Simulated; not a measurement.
# SiC (P6_3mc): C_i (6-fold void), q = 0, part 2 of 3

How does the lattice of SiC (P6_3mc) respond to C_i (6-fold void) at charge 0, and which states lie at the filling edge? The model is a cell of 108 host atoms with 1 C put in.

Plane-wave PAW DFT, r2SCAN and PBEsol; relaxation and single points of a defect supercell.

So far: Starting point; Geometry, r2SCAN.

## (2) Geometry, r2SCAN (continued)

Level of this step: plane-wave PAW DFT, r2SCAN; relaxation of all atoms of a defect supercell; PAW set soft_1.

Step by step:

```tsv
step	energy less that of the first step (eV)	largest force component (eV/Å)
1	0.0000	2.5041
2	-3.0987	1.7789
3	-4.3259	2.1656
4	-4.9879	1.3922
5	-5.4391	1.4687
6	-5.9537	1.7830
7	-6.4082	1.4614
8	-6.7614	1.6064
9	-6.8780	1.7262
10	-7.0100	0.5964
11	-7.0826	0.5171
12	-7.2875	0.4532
13	-7.0630	3.9249
14	-7.3675	0.2435
15	-7.3910	0.2276
16	-7.4027	0.0856
17	-7.4038	0.0138
18	-7.4038	0.0137
```

Relaxation step 13 was tried and not accepted.

The atoms that moved most (Å, from the sites as typed, ahead of the random displacement, the mean shift of all atoms taken out):

```tsv
atom	dx	dy	dz	length
C109	1.070	1.147	-0.502	1.647
C56	0.433	-0.265	-0.428	0.664
Si53	-0.126	0.057	0.261	0.295
Si2	0.059	-0.190	-0.133	0.240
Si50	0.181	0.019	-0.133	0.225
Si14	-0.188	0.092	0.039	0.214
C23	-0.125	0.056	0.152	0.204
C10	0.006	-0.082	-0.097	0.127
```

The largest force component ends at 0.0137 eV/Å, within the tolerance of 0.02 eV/Å. The energy fell by 7.40 eV, counted from the randomly displaced start.

Neighbours of C109 at the end:

```tsv
atom	distance (Å)
C56	1.360
Si53	1.756
Si14	1.780
Si50	2.581
Si2	2.584
C23	2.624
C68	2.739
C20	2.742
```

Among the bonds that opened: C56–Si53 1.89 to 2.66 Å.

Among the atoms that came to bonding distance: Si14–C109 1.78 Å (from 2.37); C56–C109 1.36 Å (from 2.01).

## (3) Single point

The relaxed structure is kept and the sampling changed to a 2×2×2 shifted mesh. This run also reports how far each state near the gap is spread, and the spin density at the nuclei.

The sampling is now a 2×2×2 shifted mesh.

Input file q0_M2.point/input.yaml:

```yaml
crystal:
  checkpoint: "../q0_M2.relax.run"
  host: checkpoint
basis:
  ecutwfc: 500
  xc_grid: 2
hamiltonian:
  xc: r2scan
  pseudopotentials: { kind: paw, paw: { folder: soft_1 } }
kpoints:
  mp_grid: { grid: [2, 2, 2], shift: [0.5, 0.5, 0.5] }
magnetization:
  spin_polarized: true
  initial_magnetization: 2
  spin_locking: { lock_magnetization: hard }
scf:
  occupations: { method: fermi_dirac, width: 0.01 }
  max_iter: 80
output:
  forces: true
  eigenvalues: true
  charged_corrections:
    epsilon: [7.09, 7.09, 7.35]
    static_epsilon: [10.43, 10.43, 10.95]
    defect_position: [0.111111, 0.222222, 0.437048]
  eigenstates: { localisation: true }
  populations: true
  efg: {}
  band_densities: [{ bands: [v1, v1] }, { bands: [c1, c1] }]
  write_density: true
  write_potential: true
  volumetric_format: npy
  elf: true
checkpoint:
  read: "../q0_M2.relax.run"
  write: "../q0_M2.point.run"
  compress: false
  write_wavefunctions: false
  write_every: 100000
```

The run is started by

```bash
$ dft run input.yaml --threads 4 --pin off --max-ram 15073MiB --backend cpu --events-out ev --progress --plain --runs-dir out
```

Numbers of over 12 decimals in the logs are rounded to 6 here.

The log of the run:

```text
[...]
crystal.checkpoint: the structure is that of <dir>, a `relax` run, at its step 18: its result, under r2scan at a charge of 0 e; 109 atoms read, 0 with a starting moment; crystal.structure_sha256 for this input is
[...]
Crystal: 109 atoms, lattice volume = 1116.095 Å³
Basis set: ecut = 500 eV, 28399 PW (Γ), exchange–correlation on 144×144×240 points (8 copies of the dense FFT grid, shifted against one another)
Bands: 328, of which v1, the nominal top of the filled ones, is band 218 counted from 1 (217 counted from 0)
Symmetry: 1 space group operations
[...]
k-points: 4 of 8 (time reversal used)
[...]
Stability of the state it starts from, as read at its close in the collinear treatment: not read, because the mixer in use, unlike msr1, does not test its closes by its own steps (another_mixer); its run was given moments
Starting moments: Σ|m| = 2 μB on 109 of 109 sites; this step starts from the density that it was given
[...]
SCF iter   9: F=-48376.909133 eV  HF=-48376.909133 eV  |F-HF|=1.57e-8  |Δ(HF+E_count)|=   8.84e-8  Δρ=1.15e-6 (↑1.13e-6 ↓1.15e-6)  dr2=3.98e-8  dr2_τ=2.81e-10  dr2_m=7.33e-10  M=2.000 μB ∫|m|=2.119 μB  ethr=2.29e-11  ⟨swp⟩=14.2  Hψ=17804  notcnv=0
SCF 1 converged in 9 iterations: F = -48376.909133 eV  dr2 = 3.98e-8
[...]
this state was not tested for a lower state beside it, because the mixer in use, unlike msr1, does not test its closes by its own steps (another_mixer; see scf.mixing.algorithm and scf.lower_state_search)
SCF converged after 9 iterations
Magnetization: 2.0000 μB (219.0000 up, 217.0000 down)
Absolute magnetization: 2.1199 μB (∫|ρ↑−ρ↓|, with the PAW one-centre terms)
[...]
Per-site moments (μB) at R_I (Å): [(1.6102106101198644e-5, 0.774498), (0.016207, 0.731707), (0.00140539, 0.773924), [... 106 left out ...]
Free energy (F): -48376.909133 eV
[...]
Internal energy: -48376.909133 eV  (E = F + TS)
E sigma→0 (E₀):  -48376.909133 eV
Fermi energy:    11.452603 (↑ 11.467220, ↓ 10.684562) eV
[...]
--- Forces (eV/Å), atoms counted from 1 ---
  atom   1  Si     0.04058348    -0.02565908     0.03471312
  atom   2  Si     0.03157762     0.08845249     0.00423876
  [... 2 atoms left out ...]
  atom   5  Si     0.03572540    -0.03028715     0.02485438
  [... 2 atoms left out ...]
  atom   8  C      0.04229395    -0.05885802    -0.01795066
  [... 2 atoms left out ...]
  atom  11  C     -0.03087114     0.02434714    -0.01069498
  [... 2 atoms left out ...]
  atom  14  Si    -0.04202523     0.03077339     0.01568295
  [... 2 atoms left out ...]
  atom  17  Si     0.01774523    -0.03001076     0.03458190
  [... 2 atoms left out ...]
  atom  20  C      0.09736581    -0.01273512    -0.03111045
  [... 32 atoms left out ...]
  atom  53  Si     0.06683815    -0.03842609     0.05799380
  [... 20 atoms left out ...]
  atom  74  Si    -0.04880777     0.02887470     0.02683135
  [... 8 atoms left out ...]
  atom  83  C     -0.01926513     0.01581536    -0.04248974
  [... 25 atoms left out ...]
  atom 109  C      0.00796796    -0.01828459    -0.01861216
  max |Σ_I F_I| component: 4.42e-2 eV/Å
--- PAW observables at the nuclei: V_zz in 10²¹ V/m², potentials from the cell's mean, atoms counted from 1 ---
  [... 8 lines on atoms farther from the defect left out ...]
  atom   5  Si V_zz =    +0.307935   η = 0.4159   by run symmetry: allowed
            electrostatic potential = -1361.437261 V   contact ρ = 12850.847220 e/Å³   contact ρ_s (e/Å³): all electrons +0.035476, valence +0.035489
  [... 4 lines on atoms farther from the defect left out ...]
  atom   8  C  V_zz =    +0.358351   η = 0.2415   by run symmetry: allowed
[...]
atom  11  C  V_zz =    +0.439433   η = 0.4629   by run symmetry: allowed
[...]
atom  14  Si V_zz =    +2.719793   η = 0.0914   by run symmetry: allowed
[...]
atom  17  Si V_zz =    +0.516627   η = 0.6311   by run symmetry: allowed
[...]
atom  20  C  V_zz =    -1.003827   η = 0.2394   by run symmetry: allowed
[...]
atom  53  Si V_zz =    -1.487881   η = 0.2760   by run symmetry: allowed
[...]
atom  74  Si V_zz =    -0.268624   η = 0.4179   by run symmetry: allowed
[...]
atom  83  C  V_zz =    +0.088602   η = 0.3719   by run symmetry: allowed
[...]
atom 109  C  V_zz =    +2.933632   η = 0.3767   by run symmetry: allowed
[...]
--- Band table (eV; the first three rows and the last of 8) ---
[...]
[... further k-points left out ...]
--- Löwdin populations: 109 sites ---
  site symbol       q [e]    m [muB]
     0     Si      2.9308     0.0001
     1     Si      2.8952     0.0115
  [... 2 atoms left out ...]
     4     Si      2.9473     0.0016
  [... 2 atoms left out ...]
     7      C      4.9758    -0.0010
  [... 2 atoms left out ...]
    10      C      4.9759     0.0275
  [... 2 atoms left out ...]
    13     Si      2.8939     0.0055
  [... 2 atoms left out ...]
    16     Si      2.9343     0.0005
  [... 2 atoms left out ...]
    19      C      4.9835     0.0409
  [... 32 atoms left out ...]
    52     Si      2.9274     0.0392
  [... 20 atoms left out ...]
    73     Si      2.9283     0.0005
  [... 8 atoms left out ...]
    82      C      4.9689     0.0002
  [... 25 atoms left out ...]
   108      C      4.5391     0.7038
  spilling = 0.010323 (of n_electrons = 436.000000)
--- Band densities, each state counted as filled ---
  window                                       electrons  max residual (eV)  cut levels
  bands: [v1, v1]                    1.000000 + 1.000000             2.5e-4           0
  bands: [c1, c1]                    1.000000 + 1.000000             2.5e-4           0
```

Elapsed: 8.3 min, on 4 threads of Arm Neoverse V2, shared host; peak memory 9.2 GiB.

Under r2SCAN at a 2×2×2 shifted mesh the largest force component on this structure is 0.10 eV/Å.

From eigenstates.tsv, first k-point; energies on the run's zero. The participation number counts the atoms that a state is spread over, of 109; bands count from 0.

```tsv
spin	band	energy (eV)	occupation	participation	largest share on	share
down	211	8.814	1.00	68.1	C92	0.04
down	212	8.871	1.00	65.1	C109	0.04
down	213	8.948	1.00	75.1	C9	0.03
down	214	8.981	1.00	74.7	C96	0.03
down	215	9.100	1.00	74.5	C109	0.03
down	216	9.207	1.00	73.7	C23	0.04
down	217	11.977	0.00	12.3	C109	0.26
down	218	12.285	0.00	99.2	Si53	0.02
down	219	12.409	0.00	65.0	C56	0.05
down	220	12.538	0.00	26.4	C56	0.17
down	221	12.631	0.00	27.4	C56	0.16
up	213	8.929	1.00	72.9	C9	0.03
up	214	8.961	1.00	74.9	C96	0.02
up	215	9.055	1.00	80.5	C84	0.02
up	216	9.183	1.00	76.6	C21	0.03
up	217	10.593	1.00	5.4	C109	0.40
up	218	10.928	1.00	4.9	C56	0.42
up	219	12.270	0.00	99.1	Si53	0.02
up	220	12.358	0.00	92.0	Si16	0.02
up	221	12.571	0.00	96.3	Si4	0.02
up	222	12.662	0.00	87.8	Si39	0.02
up	223	12.849	0.00	96.3	Si16	0.02
```

Under r2SCAN at the first k-point of a 2×2×2 shifted mesh, the highest filled state is spin up, spread over 5 of 109 atoms, and the lowest empty one, 1.05 eV above it, is spin down, spread over 12 of 109 atoms.

Valence electrons by atom (Löwdin), nearest atoms first, with the excess over far atoms of the same element, which can also hold differences between inequivalent host sites (the log counts sites from 0):

```tsv
atom	distance from the centre (Å)	electrons	excess
C109	1.65	4.539	-0.440
Si5	2.00	2.947	0.009
C8	2.01	4.976	-0.003
C20	2.07	4.983	0.005
Si17	2.08	2.934	-0.004
Si53	2.09	2.927	-0.011
Si74	2.37	2.928	-0.010
C11	2.39	4.976	-0.003
```

The largest moments in the atoms' spheres: C56 0.24, C109 0.22, C92 0.03, C44 0.03, C20 0.03, C68 0.03 μB.

Contact couplings A = (2/3) μ0 ge μB gN μN ρs / (2S h), for each element's most abundant magnetic isotope:

```tsv
atom	isotope	distance from the centre (Å)	contact spin density (e/Å³)	A (MHz)
Si53	29Si	2.09	0.759	-50.0
Si14	29Si	2.42	0.690	-45.4
C56	13C	2.48	0.461	38.4
Si2	29Si	2.57	0.581	-38.3
Si50	29Si	4.09	0.581	-38.2
C109	13C	1.65	0.377	31.4
C20	13C	2.07	0.224	18.6
C68	13C	3.72	0.223	18.6
C92	13C	4.75	0.221	18.4
C44	13C	3.72	0.220	18.4
```

Spin density in the ac plane at fractional y = 0.222, through the centre, with atoms of Si and C within 0.45 Å of it.

Values in e/Å³, 13 rows by 16 columns, each cell a mean:
```
0.00 0.00 0.00 0.00 0.00 0.00 0.00 0.00 0.00 0.00 0.00 0.00 0.00 0.00 0.00 0.00
0.00 0.00 0.00 0.00 0.00 0.00 0.00 0.00 0.00 0.00 0.00 0.00 0.00 0.00 0.00 0.00
0.00 0.00 0.00 0.00 0.00 0.00 0.00 0.00 0.00 0.00 0.00 0.00 0.00 0.00 0.00 0.00
0.00 0.00 0.00 0.00 0.00 0.00 0.00 0.00 0.00 0.00 0.00 0.00 0.00 0.00 0.00 0.00
0.00 0.00 0.00 0.00 0.00 0.00 0.00 0.00 0.00 0.00 0.00 0.00 0.00 0.00 0.00 0.00
0.00 0.00 0.00 0.00 0.00 0.00 0.00 0.00 0.00 0.00 0.00 0.00 0.00 0.00 0.00 0.00
0.00 0.00 0.01 0.01 0.00 0.00 0.00 0.00 0.00 0.00 0.00 0.00 0.00 0.00 0.00 0.00
0.00 0.01 0.03 0.04 0.01 0.05 0.04 0.01 0.00 0.00 0.00 0.00 0.00 0.00 0.00 0.00
0.00 0.00 0.00 0.01 0.05 0.11 0.06 0.01 0.00 0.00 0.00 0.00 0.00 0.00 0.00 0.00
0.00 0.00 0.00 0.01 0.02 0.01 0.00 0.00 0.00 0.00 0.00 0.00 0.00 0.00 0.00 0.00
0.00 0.00 0.00 0.00 0.00 0.00 0.00 0.00 0.00 0.00 0.00 0.00 0.00 0.00 0.00 0.00
0.00 0.00 0.00 0.00 0.00 0.00 0.00 0.00 0.00 0.00 0.00 0.00 0.00 0.00 0.00 0.00
0.00 0.00 0.00 0.00 0.00 0.00 0.00 0.00 0.00 0.00 0.00 0.00 0.00 0.00 0.00 0.00
```
Columns run along a (9.2 Å), rows up along c (15.1 Å). Atoms in or near the plane, at fractional coordinates: Si at (0.11, 0.83), Si at (0.11, 0.17), C at (0.11, 0.71), C at (0.11, 0.04), Si at (0.44, 0.83), Si at (0.44, 0.16), C at (0.44, 0.71), C at (0.44, 0.04), Si at (0.78, 0.83), Si at (0.78, 0.17), C at (0.78, 0.71), C at (0.78, 0.04).

Electrostatic potential energy in the ac plane at fractional y = 0.222, through the centre, with atoms of Si and C within 0.45 Å of it. With pseudopotentials it is smooth inside the atoms' cores, unlike the true potential.

Ten even steps from '_' (-29 eV) to '@' (13 eV), each cell a mean:
```
%%@@@@@@@@%%######%%@@@@@@@@%%####%%@@@@@@@@@@%%####
@@@@@@@@@@@@@@@@@@@@@@@@@@@@@@@@@@@@@@@@@@@@@@@@@@@@
%%##++==**%%@@@@@@%%**==++##%%@@@@%%%%++==++%%@@@@@@
**::--==..++%%@@%%++..==--::##%%%%##--::==..==%%@@%%
##--::::::**@@@@%%**::::::--##@@@@%%==::::..++%%@@@@
@@%%****##@@@@@@@@@@##++**%%@@@@@@@@%%##++##%%@@@@@@
%%==____--%%@@%%@@%%::____++%%@@@@@@**..__..##@@%%@@
%%**::::++%%##**##%%==::::**%%****%%##--..--####**##
%%@@@@@@@@%%####%%@@@@@@@@@@%%####%%@@@@@@@@@@%%####
@@@@@@@@@@@@@@@@@@@@@@@@@@@@@@@@@@@@@@@@@@@@@@@@@@@@
@@@@@@@@@@%%%%##%%@@@@@@@@@@@@%%%%@@@@@@@@@@@@%%%%%%
%%@@@@@@@@%%####%%@@@@@@@@@@%%****##@@@@@@@@%%##**##
%%@@@@@@@@@@%%%%@@@@@@@@@@@@%%####%%@@@@@@@@@@%%####
@@@@@@@@@@@@@@@@@@@@@@@@@@@@@@@@@@@@@@@@@@@@@@@@@@@@
@@@@@@@@@@@@@@%%%%%%@@@@@@@@@@%%%%%%@@@@@@@@@@%%%%%%
%%@@@@@@@@@@%%##++**%%@@@@@@%%##**##@@@@@@@@%%##**##
%%@@@@@@@@@@%%%%##%%@@@@@@@@%%####%%@@@@@@@@%%%%####
@@@@@@@@@@@@@@@@@@@@@@@@@@@@@@@@@@@@@@@@@@@@@@@@@@@@
%%##++==**%%@@@@@@%%**++++##%%@@@@@@%%++==++%%@@@@@@
##::--==..++%%@@%%**..--::::##%%@@%%--..==..--%%@@@@
##--::::::**%%@@%%**::::::--##@@@@%%==::::::++%%@@@@
@@%%**++##@@@@@@@@@@##++**%%@@@@@@@@%%**++**%%@@@@@@
%%==____::%%@@%%@@%%--____++%%@@%%%%**..__..**@@%%%%
##**::..==%%##**####==..::**%%****####--..--####****
```
Columns run along a (9.2 Å; values clipped at the 3rd and 97th percentile), rows up along c (15.1 Å). Atoms in or near the plane, at fractional coordinates: Si at (0.11, 0.83), Si at (0.11, 0.17), C at (0.11, 0.71), C at (0.11, 0.04), Si at (0.44, 0.83), Si at (0.44, 0.16), C at (0.44, 0.71), C at (0.44, 0.04), Si at (0.78, 0.83), Si at (0.78, 0.17), C at (0.78, 0.71), C at (0.78, 0.04).

Valence density in the ac plane at fractional y = 0.222, through the centre, with atoms of Si and C within 0.45 Å of it. It is the smooth field of the valence electrons, not physical close to the nuclei.

Ten even steps from '0' (0.0 e/Å³) to '9' (1.6 e/Å³), each cell a mean:
```
11111111111111111111111111
00000011100000011100000111
21111222221111222221111222
22101222221012222221012222
11111110111111110111111100
13563100014653100024642000
36997311138996211259984211
35786321236875311257874211
11111111111111111111111111
00000011100000011000000111
10000134310000233200001233
20000234310001244210001344
00000011000000111100000111
00000000000000011100000111
10000012321000133210001233
20000125762100244310001343
10000013431000111100000111
00000001100000011000000111
21111111111111222211111222
22001222221012222221012222
11111110111111100111111100
13553100013553100024642000
26998311137996211258984211
35886321247886311247874211
```
Columns run along a (9.2 Å), rows up along c (15.1 Å). Atoms in or near the plane, at fractional coordinates: Si at (0.11, 0.83), Si at (0.11, 0.17), C at (0.11, 0.71), C at (0.11, 0.04), Si at (0.44, 0.83), Si at (0.44, 0.16), C at (0.44, 0.71), C at (0.44, 0.04), Si at (0.78, 0.83), Si at (0.78, 0.17), C at (0.78, 0.71), C at (0.78, 0.04).

[end of part 2 of 3]

[Logs are printed without paths, hosts, clocks, repeated set-up lines and the standing remarks that a program may print on its own settings, such as how far it seeks lower states.]

[Hosts, paths, dates, database ids (printed as entryN), source tags and the programs' standing remarks are cut or masked in the printed files.]

[A defect's name tells the site on which it was built; relaxed atoms can leave that site.]

[For some hosts the program warned that the k-mesh of the response run may be too coarse for force constants and the static dielectric constant; such warnings are not shown here.]
